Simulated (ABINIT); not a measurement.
BaZrSe3 (P1), treated twice.

Symmetry: P1, No. 1, triclinic system. The conventional cell has a = 5.287 Å, b = 5.296 Å, c = 5.309 Å, α = 89.89°, β = 89.91°, γ = 89.96°. Nearest to Ba lie 12 Se at 3.63 to 3.88 Å. Nearest to Zr lie 6 Se at 2.57 to 2.75 Å. Nearest to Se lie 2 Zr at 2.61 to 2.70 Å and 4 Ba at 3.69 to 3.80 Å. Nearest to Se lie 2 Zr at 2.62 to 2.69 Å and 4 Ba at 3.63 to 3.88 Å. Nearest to Se lie 2 Zr at 2.57 to 2.75 Å and 4 Ba at 3.71 to 3.77 Å. Farther neighbours and most contacts between anions are not listed.

```xyz
5
Lattice="5.2874 0.0000 0.0000 0.0036 5.2964 0.0000 0.0079 0.0101 5.3095" Properties=species:S:1:pos:R:3 pbc="T T T"
Ba    5.2917    5.2984    5.3024
Zr    2.5254    2.6004    2.5312
Se    2.5895    5.2935    2.6690
Se    5.2079    2.7150    2.7532
Se    2.6143    2.6651    5.2743
```

The cell and positions are those that the Materials Project relaxed with its own functionals (PBE, PBE+U or r2SCAN), kept fixed. Spin-orbit coupling is left out unless a run names it.

The first (ABINIT, G0W0 on PBEsol, norm-conserving files, 2×2×2 mesh, 102 bands, screening to 76.2 eV, Godby-Needs plasmon pole) moved the gap on the mesh from 0.16 eV to 0.76 eV.

**Question.** What gap does the second give (ABINIT, G0W0 on PBEsol, norm-conserving files, 2×2×2 mesh, 228 bands, screening to 141.5 eV, Godby-Needs plasmon pole)?

0.80 eV, that is +0.04 eV from the first. More bands and a higher cutoff deepen the correlation part, unequally for the two edges.

In the G0W0 run levels were corrected at 2 k points alone, so a gap called «on the mesh» is the least over those, and an edge elsewhere would be missed.

The 2×2×2 mesh is coarse for this cell, which bears on the long-range parts of exchange and screening.

Wall times in the study that this comes from, which may hold more runs than are used here (ABINIT, PBEsol, BaZrSe3, 5 atoms, cutoff 48 Ha), all on 8 MPI ranks of Intel Xeon Platinum 8488C (Sapphire Rapids), shared host:

| run | k-mesh | bands | screening cutoff | frequencies | wall time |
| --- | --- | --- | --- | --- | --- |
| SCF | 4×4×4 | – | – | – | 6.4 min |
| states at fixed density | 2×2×2 | 538 | – | – | 23 min |
| screening | 2×2×2 | 102 | 2.8 Ha | plasmon pole | 1.9 min |
| G0W0 self-energy | 2×2×2 | 102 | 2.8 Ha | plasmon pole | 17 s |
| screening | 2×2×2 | 228 | 5.2 Ha | plasmon pole | 8.3 min |
| G0W0 self-energy | 2×2×2 | 228 | 5.2 Ha | plasmon pole | 63 s |

Each time is that of one step. Some steps read the files of earlier runs, which need not all be listed here.

[Paths, hosts, dates, memory and timing lines, banners, echoed tables and standing remarks are left out of the program output.]

[Logs are printed without paths, hosts, clocks, repeated set-up lines and the standing remarks that a program may print on its own settings, such as how far it seeks lower states.]

[Runs of the session that timed out or met a known fault of the program may be left out.]

[Hosts, paths, dates, database ids (printed as entryN), source tags and the programs' standing remarks are cut or masked in the printed files.]

[G0W0 gaps are taken among the corrected bands and points alone; a level outside them can change the order at an edge.]

[Where the unnamed code stands beside ABINIT at settings called matched, ABINIT's density can come from a denser mesh and the files from another edition; pairs whose starting gaps differed by over 0.03 eV were left out, so agreement reads better than it is.]
